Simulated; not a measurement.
## V_Cl (site 1) (0) in a 42-atom cell of Na2MgCl4 (Pbam)

One charge state (0) of a vacancy in Na2MgCl4 (Pbam), run in a cell of 42 host atoms with 1 Cl taken out.

Program: an electronic-structure code. Level of theory: plane-wave PAW DFT, r2SCAN; relaxation and single points of a defect supercell. Results are calculated unless marked as measured.

## 1. Starting point

The cell holds 41 atoms: 12 Na, 6 Mg and 23 Cl. Its edges and angles: a = 6.879 Å, b = 11.877 Å, c = 11.396 Å, α = 90.0°, β = 90.0°, γ = 90.0°. It derives from Na2MgCl4 (space group Pbam). Nearest the centre at fractional (0.263, 0.456, 0.500): Mg32 at 2.56 Å, Mg19 at 2.56 Å, Na16 at 2.88 Å, Na15 at 2.94 Å, Cl27 at 3.43 Å, Na17 at 3.43 Å, Cl24 at 3.51 Å, Cl37 at 3.51 Å.

Coordinates:

```xyz
41
Lattice="6.8795 0.0000 0.0000 0.0000 11.8765 0.0000 0.0000 0.0000 11.3961" Properties=species:S:1:pos:R:3 pbc="T T T"
Na    0.5769    8.0819    1.8994
Na    6.3026    3.7946    1.8994
Na    2.8628    2.1436    1.8994
Na    4.0166    9.7329    1.8994
Mg    3.4397    5.9383    0.0000
Mg    0.0000    0.0000    0.0000
Cl    0.8381    2.3209    0.0000
Cl    6.0414    9.5557    0.0000
Cl    4.2778    3.6174    0.0000
Cl    2.6017    8.2591    0.0000
Cl    1.6326   11.3494    1.8994
Cl    5.2469    0.5271    1.8994
Cl    5.0723    6.4654    1.8994
Cl    1.8071    5.4111    1.8994
Na    0.5769    8.0819    5.6981
Na    6.3026    3.7946    5.6981
Na    2.8628    2.1436    5.6981
Na    4.0166    9.7329    5.6981
Mg    3.4397    5.9383    3.7987
Mg    0.0000    0.0000    3.7987
Cl    0.8381    2.3209    3.7987
Cl    6.0414    9.5557    3.7987
Cl    4.2778    3.6174    3.7987
Cl    2.6017    8.2591    3.7987
Cl    1.6326   11.3494    5.6981
Cl    5.2469    0.5271    5.6981
Cl    5.0723    6.4654    5.6981
Na    0.5769    8.0819    9.4968
Na    6.3026    3.7946    9.4968
Na    2.8628    2.1436    9.4968
Na    4.0166    9.7329    9.4968
Mg    3.4397    5.9383    7.5974
Mg    0.0000    0.0000    7.5974
Cl    0.8381    2.3209    7.5974
Cl    6.0414    9.5557    7.5974
Cl    4.2778    3.6174    7.5974
Cl    2.6017    8.2591    7.5974
Cl    1.6326   11.3494    9.4968
Cl    5.2469    0.5271    9.4968
Cl    5.0723    6.4654    9.4968
Cl    1.8071    5.4111    9.4968
```

Screening for the image-charge correction: ε∞ = (2.69, 2.75, 2.76), ε0 = (6.47, 9.04, 6.81), computed on the host (DFPT, PBEsol).

The cell's shortest repeat is 6.9 Å.

The run is spin-polarised, with the moment locked to 1 μB.

## 2. Relaxation, r2SCAN

Each atom starts 0.05 Å or so off its site in a random direction: a symmetric start keeps its symmetry, and would miss off-centre moves and Jahn–Teller distortions. Forces are taken at one point at (¼, ¼, ¼). The electron count is odd, so at least one spin is unpaired; this run locks the moment at 1 μB.

q0_M1.relax/input.yaml reads:

```yaml
crystal:
  lattice:
    - [6.87947977, 0.0, 0.0]
    - [0.0, 11.87652844, 0.0]
    - [0.0, 0.0, 3.79870248]
  atoms:
    - { symbol: Na, position: [0.08385797, 0.68049227, 0.5] }
    - { symbol: Na, position: [0.91614203, 0.31950773, 0.5] }
    - { symbol: Na, position: [0.41614203, 0.18049227, 0.5] }
    - { symbol: Na, position: [0.58385797, 0.81950773, 0.5] }
    - { symbol: Mg, position: [0.5, 0.5, 0.0] }
    - { symbol: Mg, position: [0.0, 0.0, 0.0] }
    - { symbol: Cl, position: [0.12181999, 0.19541503, 0.0] }
    - { symbol: Cl, position: [0.87818001, 0.80458497, 0.0] }
    - { symbol: Cl, position: [0.62181999, 0.30458497, 0.0] }
    - { symbol: Cl, position: [0.37818001, 0.69541503, 0.0] }
    - { symbol: Cl, position: [0.23731355, 0.95561633, 0.5] }
    - { symbol: Cl, position: [0.76268645, 0.04438367, 0.5] }
    - { symbol: Cl, position: [0.73731355, 0.54438367, 0.5] }
    - { symbol: Cl, position: [0.26268645, 0.45561633, 0.5] }
  supercell: [1, 1, 3]
  defects: [{ vacancy: 27 }]
basis:
  ecutwfc: 500
  xc_grid: 2
hamiltonian:
  xc: r2scan
kpoints:
  mp_grid: { grid: [1, 1, 1], shift: [0.25, 0.25, 0.25] }
magnetization:
  spin_polarized: true
  initial_magnetization: 1
  spin_locking: { lock_magnetization: hard }
scf:
  occupations: { method: fixed }
  max_iter: 80
output:
  forces: true
  charged_corrections: { epsilon: [2.69, 2.75, 2.76], static_epsilon: [6.47, 9.04, 6.81] }
relax:
  f_tol: 0.02
  max_steps: 80
  random_displacement: { amplitude: 0.05, seed: 3134 }
checkpoint:
  write: "../q0_M1.relax.run"
  compress: false
  write_wavefunctions: true
  write_every: 100000
```

On the command line:

```bash
> dft run input.yaml --threads 4 --pin off --max-ram 6594MiB --backend cpu --events-out ev --progress --plain --runs-dir out
```

Numbers of over 12 decimals in the logs are rounded to 6 here.

The program printed:

```text
[... repeated set-up lines and file paths are left out, and long positions are rounded to six places ...]
Warning: This run holds its total moment fixed (magnetization.spin_locking.lock_magnetization: hard) and mixes its density by anderson or broyden (scf.mixing.algorithm, typed or taken by auto). [...]
Engine: dft, aarch64-unknown-linux-gnu
Pseudopotentials: kind: paw
Pseudopotential: Na, paw, valence charge 9, recommended cutoff 500 eV (meta_gga), Na.paw
Pseudopotential: Mg, paw, valence charge 10, recommended cutoff 500 eV (meta_gga), Mg.paw
Pseudopotential: Cl, paw, valence charge 7, recommended cutoff 500 eV (meta_gga), Cl.paw
Functional definition: r2SCAN
  parameter k0 = 0.174
  parameter k1 = 0.065
  parameter a1 = 4.9479
  exchange = r2scan_x(k0 = k0, k1 = k1, a1 = a1)
  correlation = r2scan_c
Crystal: 41 atoms, lattice volume = 931.111 Å³
Basis set: ecut = 500 eV, 23611 PW (Γ), exchange–correlation on 108×180×180 points (8 copies of the dense FFT grid, shifted against one another)
Bands: 206, of which v1, the nominal top of the filled ones, is band 165 counted from 1 (164 counted from 0)
Symmetry: 1 space group operations
k-points: 1
Non-local potential: Na, projectors of the file, l = 0: 3, l = 1: 2, l = 2: 1
Non-local potential: Mg, projectors of the file, l = 0: 3, l = 1: 2, l = 2: 1
Non-local potential: Cl, projectors of the file, l = 0: 2, l = 1: 2, l = 2: 2
PAW form: soft (Blöchl's): semilocal exchange-correlation on the pseudo side does not see the compensation charge
PAW frozen core: Na, regenerated for the run's functional (the file was generated under x = pbe(κ = 0.804, μ = 0.219515), c = pbe(β = 0.066725))
PAW frozen core: Mg, regenerated for the run's functional (the file was generated under x = pbe(κ = 0.804, μ = 0.219515), c = pbe(β = 0.066725))
PAW frozen core: Cl, regenerated for the run's functional (the file was generated under x = pbe(κ = 0.804, μ = 0.219515), c = pbe(β = 0.066725))
PAW one-centre angular grid: Na, 302 points (default); XC on 339 of its mesh's 2595 points in the sphere
PAW one-centre angular grid: Mg, 302 points (default); XC on 224 Gauss nodes
PAW one-centre angular grid: Cl, 302 points (default); XC on 160 Gauss nodes
Initial density: superposition of atomic densities (chi_scale 0.1, normalization cell, long waves kept (reshape's long-wave potential 0.36 eV rms))
Starting moments: Σ|m| = 1 μB on 41 of 41 sites
Initial wavefunctions: pseudopotential atomic-orbital guess
Functional: x = r2scan, c = r2scan; τ floored in thin density (d = 2e-4 eV/Å³)
SCF iter   1: F=—  HF=-54439.389364 eV  |F-HF|=—  |Δ(HF+E_count)|=         —  Δρ=3.45e-2 (↑3.19e-2 ↓3.45e-2)  dr2=3.36e1  dr2_τ=2.24e-2  dr2_m=5.15e-2  M=1.000 μB ∫|m|=1.033 μB  β_m=1.20  ethr=3.10e-3  ⟨swp⟩=6.0  Hψ=1188  notcnv=0  defer=78
preconditioner: auto → Resta (q_TF=auto, 2.294 Å⁻¹)  ε∞=3.3  [insulator: Δε(μ)=2.015 eV  Ē_g=9.493 eV  n_scr=192 (ndim 8)  ℏωp=14.3 eV  f_vac=0.030  ε∞_Penn≈3.3]
spin=Collinear: Resta preconditioning applied to the charge; magnetization (m = ρ↑ − ρ↓) channel mixes plain (no charge-response kernel on spin).
SCF iter   2: F=—  HF=-54432.499177 eV  |F-HF|=—  |Δ(HF+E_count)|=    6.89e0  Δρ=2.10e-2 (↑2.10e-2 ↓2.05e-2)  dr2=1.52e1  dr2_τ=1.22e-1  dr2_m=1.33e-3  M=1.000 μB ∫|m|=1.064 μB  β_m=1.20  ethr=3.10e-3  ⟨swp⟩=3.0  Hψ=769  notcnv=0  defer=78  κ⁻¹=1.0e0(r=1)
SCF iter   3: F=—  HF=-54426.931827 eV  |F-HF|=—  |Δ(HF+E_count)|=    5.57e0  Δρ=5.46e-3 (↑5.18e-3 ↓5.46e-3)  dr2=1.38e0  dr2_τ=1.62e-2  dr2_m=5.71e-3  M=1.000 μB ∫|m|=1.033 μB  β_m=1.20  ethr=3.10e-3  ⟨swp⟩=4.0  Hψ=674  notcnv=0  defer=79  κ⁻¹=2.3e-2(r=2)
SCF iter   4: F=—  HF=-54426.846112 eV  |F-HF|=—  |Δ(HF+E_count)|=   8.57e-2  Δρ=3.90e-3 (↑3.78e-3 ↓3.90e-3)  dr2=5.80e-1  dr2_τ=3.87e-3  dr2_m=1.59e-3  M=1.000 μB ∫|m|=1.037 μB  β_m=1.20  ethr=4.21e-4  ⟨swp⟩=2.5  Hψ=449  notcnv=0  defer=79  κ⁻¹=8.0e-3(r=3)
SCF iter   5: F=—  HF=-54426.766021 eV  |F-HF|=—  |Δ(HF+E_count)|=   8.01e-2  Δρ=1.01e-3 (↑1.01e-3 ↓8.99e-4)  dr2=3.59e-2  dr2_τ=6.98e-4  dr2_m=1.72e-3  M=1.000 μB ∫|m|=1.031 μB  β_m=1.20  ethr=1.76e-4  ⟨swp⟩=3.5  Hψ=676  notcnv=0  defer=79  κ⁻¹=1.9e-3(r=4)
SCF iter   6: F=—  HF=-54426.772971 eV  |F-HF|=—  |Δ(HF+E_count)|=   6.95e-3  Δρ=7.60e-4 (↑7.32e-4 ↓7.60e-4)  dr2=1.44e-2  dr2_τ=4.21e-4  dr2_m=2.78e-5  M=1.000 μB ∫|m|=1.032 μB  β_m=1.20  ethr=1.09e-5  ⟨swp⟩=4.5  Hψ=624  notcnv=0  defer=79  κ⁻¹=2.3e-4(r=5)
SCF iter   7: F=—  HF=-54426.781398 eV  |F-HF|=—  |Δ(HF+E_count)|=   8.43e-3  Δρ=3.39e-4 (↑3.39e-4 ↓3.08e-4)  dr2=3.90e-3  dr2_τ=8.50e-5  dr2_m=2.79e-5  M=1.000 μB ∫|m|=1.034 μB  β_m=1.20  ethr=4.36e-6  ⟨swp⟩=3.5  Hψ=662  notcnv=0  defer=79  κ⁻¹=8.1e-5(r=6)
SCF iter   8: F=—  HF=-54426.783795 eV  |F-HF|=—  |Δ(HF+E_count)|=   2.40e-3  Δρ=1.30e-4 (↑1.30e-4 ↓1.20e-4)  dr2=6.18e-4  dr2_τ=3.42e-6  dr2_m=2.74e-6  M=1.000 μB ∫|m|=1.033 μB  β_m=1.20  ethr=1.19e-6  ⟨swp⟩=2.5  Hψ=746  notcnv=0  defer=79  κ⁻¹=1.4e-5(r=7)
SCF iter   9: F=—  HF=-54426.783926 eV  |F-HF|=—  |Δ(HF+E_count)|=   1.30e-4  Δρ=6.57e-5 (↑5.99e-5 ↓6.57e-5)  dr2=1.35e-4  dr2_τ=1.90e-6  dr2_m=1.04e-6  M=1.000 μB ∫|m|=1.032 μB  β_m=1.20  ethr=1.88e-7  ⟨swp⟩=2.5  Hψ=629  notcnv=0  defer=79  κ⁻¹=3.5e-6(r=8)
SCF iter  10: F=—  HF=-54426.784019 eV  |F-HF|=—  |Δ(HF+E_count)|=   9.32e-5  Δρ=3.51e-5 (↑3.51e-5 ↓3.39e-5)  dr2=3.95e-5  dr2_τ=8.13e-7  dr2_m=2.71e-7  M=1.000 μB ∫|m|=1.033 μB  β_m=1.20  ethr=4.11e-8  ⟨swp⟩=2.0  Hψ=658  notcnv=0  defer=79  κ⁻¹=9.7e-7(r=8)
SCF iter  11: F=—  HF=-54426.784054 eV  |F-HF|=—  |Δ(HF+E_count)|=   3.51e-5  Δρ=1.60e-5 (↑1.56e-5 ↓1.60e-5)  dr2=7.89e-6  dr2_τ=1.47e-7  dr2_m=2.98e-7  M=1.000 μB ∫|m|=1.033 μB  β_m=1.20  ethr=3.04e-9  ⟨swp⟩=2.5  Hψ=1252  notcnv=0  κ⁻¹=8.0e-6(r=8)
SCF iter  12: F=-54426.784059 eV  HF=-54426.784059 eV  |F-HF|=2.14e-7  |Δ(HF+E_count)|=   4.96e-6  Δρ=5.92e-6 (↑5.81e-6 ↓5.92e-6)  dr2=9.76e-7  dr2_τ=1.51e-8  dr2_m=2.49e-8  M=1.000 μB ∫|m|=1.033 μB  ethr=2.40e-9  ⟨swp⟩=3.5  Hψ=1080  notcnv=0
SCF 1 converged in 12 iterations: F = -54426.784059 eV  dr2 = 9.76e-7
  greatest PAW one-centre occupation: 1.000 electrons in one spin orbital (limit 2), on the Na atom at site 14 (counted from 0), in its partial waves of l = 0
relax step   1: F+E_penalty+E_count = -54426.78405868 eV  Δ(F+E_penalty+E_count) = +0.000e0 eV  max|allowed force component| = 4.125e-1 eV/Å  Δτ_max = 0.0000 Å  (12 SCF iters, dr2 threshold 1.00e-5 eV, accepted)
[... the SCF cycles and remarks between the steps are left out from here to the last step ...]
relax step   2: F+E_penalty+E_count = -54426.89841893 eV  Δ(F+E_penalty+E_count) = -1.144e-1 eV  max|allowed force component| = 2.341e-1 eV/Å  Δτ_max = 0.1009 Å  (9 SCF iters, dr2 threshold 1.06e-5 eV, accepted)
relax step   3: F+E_penalty+E_count = -54426.96888471 eV  Δ(F+E_penalty+E_count) = -7.047e-2 eV  max|allowed force component| = 5.313e-2 eV/Å  Δτ_max = 0.0931 Å  (9 SCF iters, dr2 threshold 3.42e-6 eV, accepted)
SCF iter   1: F=—  HF=-54426.915356 eV  |F-HF|=—  |Δ(HF+E_count)|=         —  Δρ=9.73e-4 (↑8.82e-4 ↓9.73e-4)  dr2=1.98e-2  dr2_τ=1.77e-2  dr2_m=1.05e-4  M=1.000 μB ∫|m|=1.035 μB  β_m=1.20  ethr=5.99e-5  ⟨swp⟩=5.5  Hψ=896  notcnv=0  defer=79
SCF iter   2: F=—  HF=-54426.975026 eV  |F-HF|=—  |Δ(HF+E_count)|=   5.97e-2  Δρ=6.87e-4 (↑6.87e-4 ↓6.70e-4)  dr2=1.05e-2  dr2_τ=2.18e-4  dr2_m=2.43e-6  M=1.000 μB ∫|m|=1.036 μB  β_m=1.20  ethr=6.03e-6  ⟨swp⟩=3.0  Hψ=767  notcnv=0  defer=79  κ⁻¹=1.0e0(r=1)
SCF iter   3: F=—  HF=-54426.973250 eV  |F-HF|=—  |Δ(HF+E_count)|=   1.78e-3  Δρ=3.14e-4 (↑2.91e-4 ↓3.14e-4)  dr2=2.20e-3  dr2_τ=3.80e-5  dr2_m=3.92e-6  M=1.000 μB ∫|m|=1.036 μB  β_m=1.20  ethr=3.18e-6  ⟨swp⟩=2.5  Hψ=667  notcnv=0  defer=79  κ⁻¹=1.6e-1(r=2)
SCF iter   4: F=—  HF=-54426.973233 eV  |F-HF|=—  |Δ(HF+E_count)|=   1.70e-5  Δρ=6.35e-5 (↑5.96e-5 ↓6.35e-5)  dr2=1.59e-4  dr2_τ=4.92e-7  dr2_m=7.82e-7  M=1.000 μB ∫|m|=1.036 μB  β_m=1.20  ethr=6.68e-7  ⟨swp⟩=3.0  Hψ=669  notcnv=0  defer=79  κ⁻¹=2.7e-3(r=3)
SCF iter   5: F=—  HF=-54426.973270 eV  |F-HF|=—  |Δ(HF+E_count)|=   3.70e-5  Δρ=3.42e-5 (↑3.42e-5 ↓2.82e-5)  dr2=4.08e-5  dr2_τ=2.23e-7  dr2_m=7.63e-7  M=1.000 μB ∫|m|=1.036 μB  β_m=1.20  ethr=4.84e-8  ⟨swp⟩=2.0  Hψ=569  notcnv=0  defer=73  κ⁻¹=1.2e-3(r=4)
SCF iter   6: F=—  HF=-54426.972640 eV  |F-HF|=—  |Δ(HF+E_count)|=   6.30e-4  Δρ=1.57e-5 (↑1.17e-5 ↓1.57e-5)  dr2=6.96e-6  dr2_τ=1.02e-7  dr2_m=1.78e-7  M=1.000 μB ∫|m|=1.036 μB  β_m=1.20  ethr=1.24e-8  ⟨swp⟩=2.0  Hψ=675  notcnv=0  defer=72  κ⁻¹=2.8e-4(r=5)
SCF iter   7: F=—  HF=-54426.972642 eV  |F-HF|=—  |Δ(HF+E_count)|=   2.05e-6  Δρ=9.71e-6 (↑9.71e-6 ↓8.82e-6)  dr2=2.85e-6  dr2_τ=6.03e-8  dr2_m=9.03e-9  M=1.000 μB ∫|m|=1.036 μB  β_m=1.20  ethr=2.11e-9  ⟨swp⟩=2.5  Hψ=596  notcnv=0  defer=72  κ⁻¹=3.4e-5(r=6)
SCF iter   8: F=—  HF=-54426.972643 eV  |F-HF|=—  |Δ(HF+E_count)|=   8.02e-7  Δρ=2.94e-6 (↑2.94e-6 ↓2.93e-6)  dr2=3.84e-7  dr2_τ=5.08e-9  dr2_m=6.31e-9  M=1.000 μB ∫|m|=1.036 μB  β_m=1.20  ethr=8.67e-10  ⟨swp⟩=2.0  Hψ=657  notcnv=0  defer=72  κ⁻¹=8.7e-6(r=7)
SCF iter   9: F=—  HF=-54426.972643 eV  |F-HF|=—  |Δ(HF+E_count)|=   1.59e-7  Δρ=1.70e-6 (↑1.52e-6 ↓1.70e-6)  dr2=7.61e-8  dr2_τ=5.47e-10  dr2_m=8.22e-10  M=1.000 μB ∫|m|=1.036 μB  β_m=1.20  ethr=3.04e-11  ⟨swp⟩=4.0  Hψ=1206  notcnv=0  κ⁻¹=1.9e-6(r=8)
SCF iter  10: F=-54426.972643 eV  HF=-54426.972643 eV  |F-HF|=2.24e-8  |Δ(HF+E_count)|=   4.18e-8  Δρ=1.07e-6 (↑1.07e-6 ↓9.87e-7)  dr2=2.34e-8  dr2_τ=2.64e-10  dr2_m=2.48e-10  M=1.000 μB ∫|m|=1.036 μB  ethr=2.31e-11  ⟨swp⟩=3.5  Hψ=1001  notcnv=0
SCF 4 converged in 10 iterations: F = -54426.972643 eV  dr2 = 2.34e-8
relax step   4: F+E_penalty+E_count = -54426.97264328 eV  Δ(F+E_penalty+E_count) = -3.759e-3 eV  max|allowed force component| = 1.230e-2 eV/Å  Δτ_max = 0.0297 Å  (10 SCF iters, accepted)
NSCF: frozen V_eff on 1 k-points
the band table was solved once a step of the walk had ended and its energy, with any forces and stress, was formed, with the checks that follow a solve (2010 applications of the Hamiltonian). They found nothing against the state; [...]
iter 1 solved again at ethr=7.13e-12 eV; its pass at ethr=3.10e-3 eV (dr2=2.35e-8 eV) is discarded
SCF iter   1: F=—  HF=-54426.972643 eV  |F-HF|=—  |Δ(HF+E_count)|=         —  Δρ=1.07e-6 (↑1.07e-6 ↓9.87e-7)  dr2=2.34e-8  dr2_τ=2.64e-10  dr2_m=2.48e-10  M=1.000 μB ∫|m|=1.036 μB  β_m=1.20  ethr=7.13e-12  ⟨swp⟩=1.0  Hψ=1144  notcnv=0
SCF iter   2: F=-54426.972643 eV  HF=-54426.972643 eV  |F-HF|=1.18e-8  |Δ(HF+E_count)|=   1.28e-8  Δρ=7.66e-7 (↑7.49e-7 ↓7.66e-7)  dr2=1.60e-8  dr2_τ=1.42e-10  dr2_m=1.47e-11  M=1.000 μB ∫|m|=1.036 μB  ethr=7.11e-12  ⟨swp⟩=2.5  Hψ=750  notcnv=0
SCF 5 converged in 2 iterations: F = -54426.972643 eV  dr2 = 1.60e-8
NSCF: frozen V_eff on 1 k-points
the band table was solved once a step of the walk had ended and its energy, with any forces and stress, was formed, with the checks that follow a solve (1403 applications of the Hamiltonian). They found nothing against the state; [...]
SCF converged after 2 iterations
Stability not checked: this state was not tested for a lower state beside it, because the mixer in use, unlike msr1, does not test its closes by its own steps (another_mixer; see scf.mixing.algorithm and scf.lower_state_search)
Magnetization: 1.0000 μB (165.0000 up, 164.0000 down)
Absolute magnetization: 1.0358 μB (∫|ρ↑−ρ↓|, with the PAW one-centre terms)
Spin contamination: 0.0012 ħ² per cell (⟨S²⟩ above its minimum at these occupations)
Per-site moments (μB) at R_I (Å): [(6.994306734446254e-5, 1.149757), (0.000603671, 1.147684), (5.788562008816852e-5, 1.145626), [... 38 left out ...]
Free energy (F): -54426.972643 eV
Harris-Foulkes:  -54426.972643 eV  (|F-HF|=1.18e-8)
Internal energy: -54426.972643 eV  (E = F + TS)
E sigma→0 (E₀):  -54426.972643 eV
Fermi energy:    5.322631 (↑ 5.322631, ↓ 1.146844) eV
--- Per-component energies (eV) ---
  E_band       = -5585.278443
  E_kinetic    = 5627.175661
  E_local      = -32395.166978  (includes V_loc(G=0)·N_el)
  E_nonlocal   = 2614.882939
  E_hartree    = 11573.250758
  E_xc         = -3015.609599
  E_vxc        = -4021.849982  (∫ρ·V_xc dr)
  E_paw        = -20326.012442  (= ΣΔE_a)
  E_vpaw       = -796.133768  (= ΣTr[D̂ρ^β])
  E_aug_tail   = 0.000781  (compensation charges beyond the density's cutoff)
  E_vtau       = 239.313270  (kinetic-family band-sum trace: ∫τ·v_τ [+ j·A + Jᵃ·Aᵃ] dr)
  E_ewald      = -18501.883951
  E_core_change = -3.609813  (= ΣΔE_core)
  E_smearing   = -0.000000  (= −TS)
  E_closure    = 0.000000  (closes the sum)
  Σ components = -54426.972643   (vs F -54426.972643, Δ=0.00e0)
--- Forces (eV/Å), atoms counted from 1 ---
  atom   1  Na    -0.00083713    -0.00260988     0.00659705
  atom   2  Na     0.00304432     0.00302887     0.00379438
  [... 12 atoms left out ...]
  atom  15  Na    -0.00976494    -0.00559661    -0.00073091
  atom  16  Na    -0.00745174     0.00913829    -0.00024595
  atom  17  Na     0.00603439     0.00518105    -0.00281282
  [... 1 atom left out ...]
  atom  19  Mg     0.00426617    -0.00284710     0.00432955
  [... 3 atoms left out ...]
  atom  23  Cl    -0.00068213    -0.00283123    -0.00553008
  atom  24  Cl    -0.00167306    -0.00112138    -0.00444342
  [... 2 atoms left out ...]
  atom  27  Cl     0.00920828     0.00081260    -0.00306199
  [... 4 atoms left out ...]
  atom  32  Mg     0.00391673    -0.00058253    -0.00627857
  [... 3 atoms left out ...]
  atom  36  Cl     0.00091997    -0.01033911     0.00828087
  atom  37  Cl    -0.00292239     0.00817878     0.00521970
  [... 4 atoms left out ...]
  max |Σ_I F_I| component: 7.44e-3 eV/Å
--- Band table (eV) ---
  k-point 0 ↑: bands = ["-75.0916", "-75.0911", "-75.0760", "-75.0429", [... 198 left out ...] "11.4523", "11.5415", "11.6255", "11.6794"]
  k-point 0 ↓: bands = ["-75.0914", "-75.0910", "-75.0760", "-75.0425", [... 198 left out ...] "11.4786", "11.5804", "11.6842", "11.7116"]
--- Relaxed structure (4 steps of the walk, 4 accepted, 0 SCFs on fresh bases) ---
  F+E_penalty+E_count = -54426.97264328 eV   max|allowed force component| = 1.230e-2 eV/Å
  atoms:
    - { symbol: Na, position: [0.083136, 0.678287, 0.166542] }
    - { symbol: Na, position: [0.915188, 0.320952, 0.166258] }
    [... 12 atoms left out ...]
    - { symbol: Na, position: [0.087129, 0.687966, 0.499255] }
    - { symbol: Na, position: [0.913773, 0.317026, 0.499108] }
    - { symbol: Na, position: [0.418245, 0.176071, 0.499318] }
    [... 1 atom left out ...]
    - { symbol: Mg, position: [0.501222, 0.499450, 0.338396] }
    [... 3 atoms left out ...]
    - { symbol: Cl, position: [0.619747, 0.303163, 0.333940] }
    - { symbol: Cl, position: [0.379036, 0.695053, 0.334865] }
    [... 2 atoms left out ...]
    - { symbol: Cl, position: [0.756682, 0.541920, 0.499330] }
    [... 4 atoms left out ...]
    - { symbol: Mg, position: [0.501737, 0.499423, 0.660416] }
    [... 3 atoms left out ...]
    - { symbol: Cl, position: [0.620051, 0.303279, 0.664486] }
    - { symbol: Cl, position: [0.379165, 0.694821, 0.663647] }
    [... 4 atoms left out ...]
```

Wall time 2.8 min (4 threads of Arm Neoverse V2, shared host); peak memory 3.1 GiB.

Step by step:

| step | energy less that of the first step (eV) | largest force component (eV/Å) |
| --- | --- | --- |
| 1 | 0.0000 | 0.4125 |
| 2 | -0.1144 | 0.2341 |
| 3 | -0.1848 | 0.0531 |
| 4 | -0.1886 | 0.0123 |

The atoms that moved most (Å, from the sites as typed, ahead of the random displacement, the mean shift of all atoms taken out):

| atom | dx | dy | dz | length |
| --- | --- | --- | --- | --- |
| Cl27 | 0.130 | -0.032 | 0.001 | 0.134 |
| Na15 | 0.020 | 0.086 | 0.000 | 0.089 |
| Mg19 | 0.005 | -0.009 | 0.066 | 0.067 |
| Mg32 | 0.009 | -0.009 | -0.062 | 0.064 |
| Na17 | 0.012 | -0.055 | 0.001 | 0.056 |
| Na16 | -0.019 | -0.032 | -0.001 | 0.037 |
| Na28 | -0.008 | -0.030 | -0.008 | 0.032 |
| Na1 | -0.008 | -0.028 | 0.007 | 0.030 |

The largest force component ends at 0.0123 eV/Å, within the tolerance of 0.02 eV/Å. The energy fell by 0.19 eV, counted from the randomly displaced start.

The atoms nearest to the centre after the run:

| atom | distance (Å) |
| --- | --- |
| Mg32 | 2.513 |
| Mg19 | 2.521 |
| Na16 | 2.910 |
| Na15 | 3.012 |
| Na17 | 3.488 |
| Cl37 | 3.492 |
| Cl24 | 3.503 |
| Cl27 | 3.550 |
| Cl36 | 3.582 |
| Cl23 | 3.591 |

(Part 1 of 2 ends here.)

[Logs are printed without paths, hosts, clocks, repeated set-up lines and the standing remarks that a program may print on its own settings, such as how far it seeks lower states.]

[Hosts, paths, dates, database ids (printed as entryN), source tags and the programs' standing remarks are cut or masked in the printed files.]

[A defect's name tells the site on which it was built; relaxed atoms can leave that site.]

[For some hosts the program warned that the k-mesh of the response run may be too coarse for force constants and the static dielectric constant; such warnings are not shown here.]
